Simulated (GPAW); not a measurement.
# A GW chain in GPAW: BaO (P6_3/mmc)

How does a plane-wave GW calculation on BaO (P6_3/mmc) run from the first input to the gap?

Method: LDA and many-body steps on it, plane waves, in GPAW 26.7.0.

Most raw output is cut from this account.

**1. Starting point**

Symmetry: P6_3/mmc, No. 194, hexagonal system. Conventional cell: a = 3.819 Å, b = 3.819 Å, c = 6.654 Å, α = 90.00°, β = 90.00°, γ = 120.00°. Nearest to Ba lie 6 O at 2.76 Å. Nearest to O lie 6 Ba at 2.76 Å. Farther neighbours and most contacts between anions are not listed.

The cell and positions are those that the Materials Project relaxed with its own functionals (PBE, PBE+U or r2SCAN), kept fixed. This is not the form that BaO usually takes at ambient conditions. Spin-orbit coupling is left out unless a step names it.

**2. Ground state**

This step: GPAW 26.7.0; DFT, LDA, plane waves, PAW.

The ground-state density comes first.

run.py reads:

```python
import json
import numpy as np
from gpaw.mpi import world
from ase import Atoms
from gpaw import GPAW, PW, FermiDirac

atoms = Atoms(['Ba', 'Ba', 'O', 'O'],
    cell=[[3.8186334614, 0.0000000000, 0.0000000000],
      [-1.9093167307, 3.3070335853, 0.0000000000],
      [0.0000000000, 0.0000000000, 6.6541991900]],
    scaled_positions=[[0.3333333333, 0.6666666667, 0.2500000000],
      [0.6666666667, 0.3333333333, 0.7500000000],
      [0.0000000000, 0.0000000000, 0.5000000000],
      [0.0000000000, 0.0000000000, 0.0000000000]],
    pbc=(True, True, True))
calc = GPAW(mode=PW(600),
    xc='LDA',
    kpts={'size': (6, 6, 4), 'gamma': True},
    occupations=FermiDirac(0.001),
    nbands=-8,
    convergence={'density': 1e-6, 'bands': -3},
    maxiter=100,
    txt='gs.txt')
atoms.calc = calc
res = {'energy': atoms.get_potential_energy()}
kpts = calc.get_ibz_k_points()
res['kpts'] = kpts
res['eigenvalues'] = [calc.get_eigenvalues(kpt=k) for k in range(len(kpts))]
res['n_electrons'] = calc.get_number_of_electrons()
calc.write('gs.gpw')

if world.rank == 0:
    with open('result.json', 'w') as f:
        json.dump(res, f, default=lambda x: x.tolist())
```

Started as:

```
> mpirun -n 4 gpaw python run.py
```

Wall time 8.1 s (4 MPI ranks of Intel Xeon 6975P-C (Granite Rapids), shared host); peak memory 0.76 GiB; 31 s of CPU time.

Numbers from this step:

```
total energy               : -26.47 eV
gap                        : 2.300 eV
k of the valence top       : 0, 0, 0
k of the conduction bottom : 0.5, 0.5, 0
least direct gap           : 2.367 eV
```

The gap is indirect, with the least direct gap 0.07 eV higher.

**3. Empty states on the mesh, 3×3×2 mesh, 146 bands**

The sums over transitions need many empty states on a uniform mesh; this step solves for them.

run.py reads:

```python
import json
import numpy as np
from gpaw.mpi import world
from gpaw import GPAW

calc = GPAW('gs.gpw').fixed_density(kpts={'size': (3, 3, 2), 'gamma': True},
    nbands=170,
    convergence={'bands': 146},
    txt='nscf.txt')
calc.write('full.gpw', mode='all')
res = {}
kpts = calc.get_ibz_k_points()
res['kpts'] = kpts
res['eigenvalues'] = [calc.get_eigenvalues(kpt=k) for k in range(len(kpts))]
res['n_electrons'] = calc.get_number_of_electrons()

if world.rank == 0:
    with open('result.json', 'w') as f:
        json.dump(res, f, default=lambda x: x.tolist())
```

Started as:

```
> mpirun -n 4 gpaw python run.py
```

Wall time 15 s (4 MPI ranks); peak memory 0.81 GiB; 58 s of CPU time.

This step gave:

* gap: 2.568 eV
* k of the valence top: 0, 0, 0
* k of the conduction bottom: 0.3333, 0, 0
* least direct gap: 2.715 eV
* k points computed: 6
* lowest point of the top converged band, above the valence top: 69.1145 eV

On this mesh the gap is 2.568 eV. The earlier step found 2.300 eV, so this mesh misses an edge.

**4. Screening and self-energy, 3×3×2 mesh, 136 bands, screening to 80 eV**

Now the one-shot GW correction: screening in the RPA, then the self-energy of the levels asked for.

This step: G0W0 on LDA, plane waves, PAW.

run.py reads:

```python
import json
import numpy as np
from gpaw.mpi import world
from gpaw.response.g0w0 import G0W0

gw = G0W0('full.gpw',
    filename='gw',
    kpts=[0, 2],
    bands=(14, 18),
    ecut=80,
    nbands=136,
    integrate_gamma='WS',
    ppa=True)
gw.calculate()
res = {mode: {k: v for k, v in r.items() if k != 'sigma_eskwn'}
       for mode, r in gw.all_results.items()}

if world.rank == 0:
    with open('result.json', 'w') as f:
        json.dump(res, f, default=lambda x: x.tolist())
```

Started as:

```
> mpirun -n 4 gpaw python run.py
```

It took 15 s on 4 MPI ranks; peak memory 1.3 GiB.

This step gave:

| Item | Value |
| --- | --- |
| G0W0 gap on the points computed | 3.664 eV |
| least direct G0W0 gap on the computed points | 3.845 eV |
| Z at the valence top | 0.7598 |
| Z at the conduction bottom | 0.8439 |
| starting gap on the mesh | 2.568 eV |
| k of the valence top | 0, 0, 0 |
| k of the conduction bottom | 0.3333, 0, 0 |

The gap on the mesh goes from 2.57 eV to 3.66 eV, a correction of +1.10 eV. The start differs from the 2.30 eV found before because the two sample other k points.

Limits: finite bands, cutoff and mesh; no spin-orbit coupling; coarse k mesh. v1 is the top filled band, c1 the lowest empty one. The levels before and after the correction (eV, zero at the valence-band top of each column):

|  | conduction bottom | valence top |
| --- | --- | --- |
| Kohn-Sham | 2.57 | 0.00 |
| G0W0 | 3.66 | 0.00 |

|  | level | energy (eV) |
| --- | --- | --- |
| Kohn-Sham | Γ v2 | -0.869 |
| Kohn-Sham | Γ v1 | 0.000 |
| Kohn-Sham | Γ c1 | 2.932 |
| Kohn-Sham | Γ c2 | 3.810 |
| Kohn-Sham | (0.333 0 0) v2 | -0.428 |
| Kohn-Sham | (0.333 0 0) v1 | -0.148 |
| Kohn-Sham | (0.333 0 0) c1 | 2.568 |
| Kohn-Sham | (0.333 0 0) c2 | 4.697 |
| G0W0 | Γ v2 | -1.033 |
| G0W0 | Γ v1 | 0.000 |
| G0W0 | Γ c1 | 3.950 |
| G0W0 | Γ c2 | 5.057 |
| G0W0 | (0.333 0 0) v2 | -0.536 |
| G0W0 | (0.333 0 0) v1 | -0.181 |
| G0W0 | (0.333 0 0) c1 | 3.664 |
| G0W0 | (0.333 0 0) c2 | 6.054 |

**5. Where the time went**

Times are wall times on 4 MPI ranks of Intel Xeon 6975P-C (Granite Rapids), shared host, good to a factor of about two.

| step | time | share | memory (GiB) |
| --- | --- | --- | --- |
| ground state | 8.1 s | 21 % | 0.76 |
| empty states on the mesh | 15 s | 39 % | 0.81 |
| screening and self-energy | 15 s | 40 % | 1.3 |

**6. Results**

```yaml
lda_gap: 2.30 eV, indirect
g0w0_gap_on_the_mesh: 3.66 eV
g0w0_gap_over_the_zone_rigid_shift: 3.40 eV
gw_settings: 3×3×2 mesh, 136 bands, screening to 80 eV, Godby-Needs plasmon pole
known_limits: not at the basis limit; no spin-orbit coupling; coarse k mesh
```

In words: G0W0 moves the gap on the mesh from 2.57 eV to 3.66 eV (+1.10 eV), with Z of 0.76 and 0.84 at the edges. The mesh misses the band edges by 0.27 eV in all; a rigid shift gives 3.40 eV for the zone. Only 2 of the mesh's irreducible points were corrected, so a valley elsewhere could overtake. Bands and cutoff are finite, so the gap is not at the basis limit. The miss can reach some tenths of an eV and take either sign; the mesh is an error of its own. These stock PAW sets were not made for GW. In the G0W0 run levels were corrected at 2 k points alone, so a gap called «on the mesh» is the least over those, and an edge elsewhere would be missed. A denser mesh or path gives a starting gap of 2.30 eV: the GW mesh misses a band edge, so its gaps are not the fundamental one. The 3×3×2 mesh is coarse for this cell, which bears on the long-range parts of exchange and screening. The many-body steps are scalar-relativistic: spin-orbit coupling is not in them.

[Paths, hosts, dates, memory and timing lines, banners, echoed tables and standing remarks are left out of the program output.]

[Logs are printed without paths, hosts, clocks, repeated set-up lines and the standing remarks that a program may print on its own settings, such as how far it seeks lower states.]

[Runs of the session that timed out or met a known fault of the program may be left out.]

[Hosts, paths, dates, database ids (printed as entryN), source tags and the programs' standing remarks are cut or masked in the printed files.]
